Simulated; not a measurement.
# How IrO2 absorbs and reflects light

Aim: the dielectric function of IrO2, and the optical constants that follow from it. The cell comes from an older database entry, whose edges can differ from later determinations, mostly by under a per cent.

Method: DFT, PBE, plane-wave PAW, default files, scalar-relativistic, independent-particle optical response without local fields.

## Step 1: The structure

The structure is tetragonal, space group P4_2/mnm (No. 136). Conventional cell: a = 4.505 Å, b = 4.505 Å, c = 3.159 Å, α = 90.00°, β = 90.00°, γ = 90.00°. Nearest to Ir lie 6 O at 1.96 to 2.00 Å. Nearest to O lie 3 Ir at 1.96 to 2.00 Å. Farther neighbours and most contacts between anions are not listed.

## Step 2: Ground state and bands

The self-consistent density comes first; it also tells whether there is a gap, which decides the occupations and the need for a Drude term.

This step: DFT, PBE, plane-wave PAW, default files, scalar-relativistic, ground state.

input.yaml

```yaml
crystal:
  lattice:
    - [4.5051, 0.0, 0.0]
    - [0.0, 4.5051, 0.0]
    - [0.0, 0.0, 3.1586]
  atoms:
    - { symbol: Ir, position: [0.5, 0.5, 0.5] }
    - { symbol: Ir, position: [0.0, 0.0, 0.0] }
    - { symbol: O, position: [0.8077, 0.1923, 0.5] }
    - { symbol: O, position: [0.6923, 0.6923, 0.0] }
    - { symbol: O, position: [0.1923, 0.8077, 0.5] }
    - { symbol: O, position: [0.3077, 0.3077, 0.0] }
kpoints:
  mp_grid: { grid: [5, 5, 8] }
  band_path:
    path:
      - [[0.0, 0.0, 0.0], [0.0, 0.5, 0.0], [0.5, 0.5, 0.0], [0.0, 0.0, 0.0], [0.0, 0.0, 0.5], [0.0, 0.5, 0.5], [0.5, 0.5, 0.5], [0.0, 0.0, 0.5]]
      - [[0.0, 0.5, 0.0], [0.0, 0.5, 0.5]]
      - [[0.5, 0.5, 0.0], [0.5, 0.5, 0.5]]
    npoints: 5
scf:
  occupations: { method: fermi_dirac, width: 0.05 }
  n_extra_bands: 10
hamiltonian:
  xc: pbe
  pseudopotentials: { kind: paw }
output:
  forces: true
  stress: true
  populations: true
  write_bands: true
```

On the command line:

```bash
> dft run input.yaml --threads 4 --pin off --max-ram 8192MiB --backend cpu --events-out ev --progress --plain --runs-dir out
```

Numbers of over 12 decimals in the logs are rounded to 6 here.

The program printed:

```text
scf.n_extra_bands = 10 over 29 filled bands (N_el = 58.0): the run solves 39 bands
Engine: dft, x86_64-unknown-linux-gnu
Pseudopotentials: kind: paw
Pseudopotential: Ir, paw, valence charge 17, recommended cutoff 420 eV (normal), Ir.paw
Pseudopotential: O, paw, valence charge 6, recommended cutoff 420 eV (normal), O.paw
Functional definition: PBE
  parameter kappa = 0.804
  parameter beta = 0.066725
  exchange = pbe_x(kappa = kappa, mu = beta*pi^2/3)
  correlation = pbe_c(beta = beta)
Crystal: 6 atoms, lattice volume = 64.107 Å³
Basis set: ecut = 420 eV, 1243 PW (Γ), exchange–correlation on 64×64×48 points (8 copies of the dense FFT grid, shifted against one another)
Bands: 39, of which v1, the nominal top of the filled ones, is band 29 counted from 1 (28 counted from 0)
Symmetry: 16 space group operations
Space group: P42/mnm (ITA 136), of the structure as read, at distance tolerance 4.0e-5 Å
k-points: 30 of 200
Non-local potential: Ir, projectors of the file, l = 0: 3, l = 1: 2, l = 2: 2, l = 3: 1
Non-local potential: O, projectors of the file, l = 0: 2, l = 1: 2, l = 2: 1
PAW form: soft (Blöchl's): semilocal exchange-correlation on the pseudo side does not see the compensation charge
PAW one-centre angular grid: Ir, 590 points (default); XC on 64 Gauss nodes
PAW one-centre angular grid: O, 110 points (default); XC on 64 Gauss nodes
Initial density: superposition of atomic densities (neutral atoms: chi_scale 0, normalization atom), corrected by the library's trained network
Initial wavefunctions: pseudopotential atomic-orbital guess
Functional: x = pbe(κ = 0.804, μ = 0.219515), c = pbe(β = 0.066725)
SCF iter   1: F=—  HF=-26135.238148 eV  |F-HF|=—  |Δ(HF+E_count)|=         —  Δρ=3.43e-3  dr2=4.91e-3  ethr=1.77e-3  ⟨swp⟩=5.8  Hψ=4420  notcnv=0  defer=14
preconditioner: auto → LDOS  [metal: Δε(μ)=0.033 eV  Ē_g=13.955 eV  σ=0.050 eV  W_gap=0.16  n_scr=18 (ndim 8)  ℏωp=30.1 eV  f_vac=0.033  D(μ)=3.71/eV (n_scr^D=38)  β→1.0]
SCF iter   2: F=—  HF=-26135.240642 eV  |F-HF|=—  |Δ(HF+E_count)|=   2.49e-3  Δρ=1.52e-3  dr2=5.54e-4  ethr=8.47e-6  ⟨swp⟩=2.3  Hψ=2141  notcnv=0  defer=104
SCF iter   3: F=—  HF=-26135.240634 eV  |F-HF|=—  |Δ(HF+E_count)|=   7.83e-6  Δρ=7.32e-4  dr2=3.67e-4  ethr=9.55e-7  ⟨swp⟩=2.5  Hψ=1922  notcnv=0  defer=104
SCF iter   4: F=—  HF=-26135.240561 eV  |F-HF|=—  |Δ(HF+E_count)|=   7.31e-5  Δρ=2.35e-4  dr2=1.72e-5  ethr=6.33e-7  ⟨swp⟩=2.5  Hψ=1577  notcnv=0  defer=104
SCF iter   5: F=—  HF=-26135.240460 eV  |F-HF|=—  |Δ(HF+E_count)|=   1.01e-4  Δρ=6.60e-5  dr2=1.93e-6  ethr=2.97e-8  ⟨swp⟩=2.5  Hψ=1762  notcnv=0  defer=104
SCF iter   6: F=-26135.240460 eV  HF=-26135.240460 eV  |F-HF|=1.94e-8  |Δ(HF+E_count)|=   3.24e-7  Δρ=1.01e-5  dr2=4.22e-8  ethr=1.72e-10  ⟨swp⟩=7.6  Hψ=5611  notcnv=0
SCF 1 converged in 6 iterations: F = -26135.240460 eV  dr2 = 4.22e-8
  greatest PAW one-centre occupation: 1.000 electrons in one spin orbital (limit 2), on the Ir atom at site 1 (counted from 0), in its partial waves of l = 0
NSCF: frozen V_eff on 48 k-points
SCF converged after 6 iterations
Free energy (F): -26135.240460 eV
Harris-Foulkes:  -26135.240460 eV  (|F-HF|=1.94e-8)
Internal energy: -26135.210853 eV  (E = F + TS)
E sigma→0 (E₀):  -26135.225656 eV
Entropy (-TS):   -0.029607 eV (-4.935 meV/atom)
Fermi energy:    14.471985 eV
--- Per-component energies (eV) ---
  E_band       = -459.036494
  E_kinetic    = 1941.790471
  E_local      = -4461.848566  (includes V_loc(G=0)·N_el)
  E_nonlocal   = 339.133854
  E_hartree    = 1648.377186
  E_xc         = -825.491953
  E_vxc        = -969.551305  (∫ρ·V_xc dr)
  E_paw        = -19078.650905  (= ΣΔE_a)
  E_vpaw       = -605.323118  (= ΣTr[D̂ρ^β])
  E_aug_tail   = 0.010022  (compensation charges beyond the density's cutoff)
  E_ewald      = -5698.530962
  E_smearing   = -0.029607  (= −TS)
  E_closure    = -0.000000  (closes the sum)
  Σ components = -26135.240460   (vs F -26135.240460, Δ=0.00e0)
--- Forces (eV/Å), atoms counted from 1 ---
  atom   1  Ir     0.00000000     0.00000000     0.00000000
  atom   2  Ir     0.00000000    -0.00000000     0.00000000
  atom   3  O      0.07146215    -0.07146215     0.00000000
  atom   4  O     -0.07146215    -0.07146215     0.00000000
  atom   5  O     -0.07146215     0.07146215     0.00000000
  atom   6  O      0.07146215     0.07146215     0.00000000
  max |Σ_I F_I| component: 1.39e-17 eV/Å
--- Stress (GPa, compression-positive) ---
        4.729127       0.000000       0.000000
        0.000000       4.729127       0.000000
        0.000000       0.000000       5.680505
  P = ⅓ Tr σ = 5.0463 GPa (50.463 kbar)
--- Band table (eV; the first three rows and the last of 30) ---
  k-point 0: bands = [... 25 lower, 12.0589, 12.0991, 12.1303, 12.2358, 15.2663, 15.7030, 18.6261, 18.6261, ... 6 higher]
  k-point 1: bands = [... 25 lower, 12.3841, 12.3915, 12.8518, 12.8518, 15.5427, 15.6255, 18.2250, 18.2250, ... 6 higher]
  k-point 2: bands = [... 25 lower, 12.5652, 12.8279, 13.7541, 13.7541, 15.0983, 16.3722, 17.5117, 17.5117, ... 6 higher]
  k-point 29: bands = [... 25 lower, 12.6728, 12.6911, 13.2820, 13.9283, 14.5030, 16.1819, 16.7521, 17.7655, ... 6 higher]
--- Löwdin populations: 6 sites ---
  site symbol       q [e]
     0     Ir     15.5847
     1     Ir     15.5847
     2      O      6.6493
     3      O      6.6493
     4      O      6.6493
     5      O      6.6493
  spilling = 0.004021 (of n_electrons = 58.000000)
```

Elapsed: 4.1 s, on 4 threads of AMD EPYC (Zen 3), shared host; peak memory 0.42 GiB; 13 s of CPU time.

Reading the cycles: dr2 is the Hartree energy of the density residual (eV), the measure of convergence; HF is the Harris–Foulkes estimate of the energy, which meets the free energy F at convergence.

This run has no spin polarisation, although Ir can carry a moment.

Read-outs, printed or worked out from the files:

* free energy: -26135.2405 eV
* Fermi energy: 14.47 eV
* electrons: 58
* symmetry operations: 16
* pressure: 5.046 GPa
* volume: 64.11 Å³
* gap on the path: 0 eV

There are states at the Fermi level within the smearing, so the occupations stay smeared and the carriers get a Drude term. The cell is left with a pressure of 5.0 GPa and forces up to 0.10 eV/Å, as it stands unrelaxed at this level.

Electronic bands along the path, in eV, zero at the Fermi level; # counts the bands kept:

```
          point    #14    #15    #16    #17    #18   #19   #20   #21
              Γ  -2.41  -2.37  -2.34  -2.24   0.79  1.23  4.15  4.15
0.40 of the way  -2.07  -1.84  -1.84  -1.72   0.90  1.46  3.93  3.98
              X  -1.68  -1.28  -1.28  -0.31  -0.31  3.55  3.55  3.64
0.40 of the way  -1.85  -1.62  -1.62  -0.11  -0.11  3.22  3.22  3.77
              M  -2.53  -2.37  -2.37   0.19   0.19  2.53  2.53  4.14
0.40 of the way  -2.39  -1.70  -1.36  -0.52   0.42  2.10  3.61  3.99
              Γ  -2.41  -2.37  -2.34  -2.24   0.79  1.23  4.15  4.15
0.40 of the way  -2.00  -1.77  -1.06  -1.06   0.83  1.60  3.32  3.32
              Z  -1.88  -0.71  -0.71   0.23   0.23  2.32  2.32  2.80
0.60 of the way  -1.86  -1.71  -1.71   0.45   0.45  1.39  1.39  4.14
              R  -2.76  -1.77  -1.77   0.52   0.52  1.17  1.17  4.60
0.40 of the way  -2.30  -1.77  -1.77   0.28   0.28  1.42  1.42  4.26
              A  -1.79  -1.24  -1.24  -0.51  -0.51  2.27  2.27  3.27
0.60 of the way  -1.81  -1.80  -0.90  -0.26   0.70  1.15  2.31  3.14
              Z  -1.88  -0.71  -0.71   0.23   0.23  2.32  2.32  2.80
      jump to X  -1.68  -1.28  -1.28  -0.31  -0.31  3.55  3.55  3.64
0.40 of the way  -1.68  -1.00  -1.00  -0.21  -0.21  2.33  2.33  3.95
              R  -2.76  -1.77  -1.77   0.52   0.52  1.17  1.17  4.60
      jump to M  -2.53  -2.37  -2.37   0.19   0.19  2.53  2.53  4.14
0.60 of the way  -1.79  -0.97  -0.97  -0.68  -0.68  2.76  2.76  3.23
              A  -1.79  -1.24  -1.24  -0.51  -0.51  2.27  2.27  3.27
```

[end of part 1 of 2]

[Logs are printed without paths, hosts, clocks, repeated set-up lines and the standing remarks that a program may print on its own settings, such as how far it seeks lower states.]

[Hosts, paths, dates, database ids (printed as entryN), source tags and the programs' standing remarks are cut or masked in the printed files.]
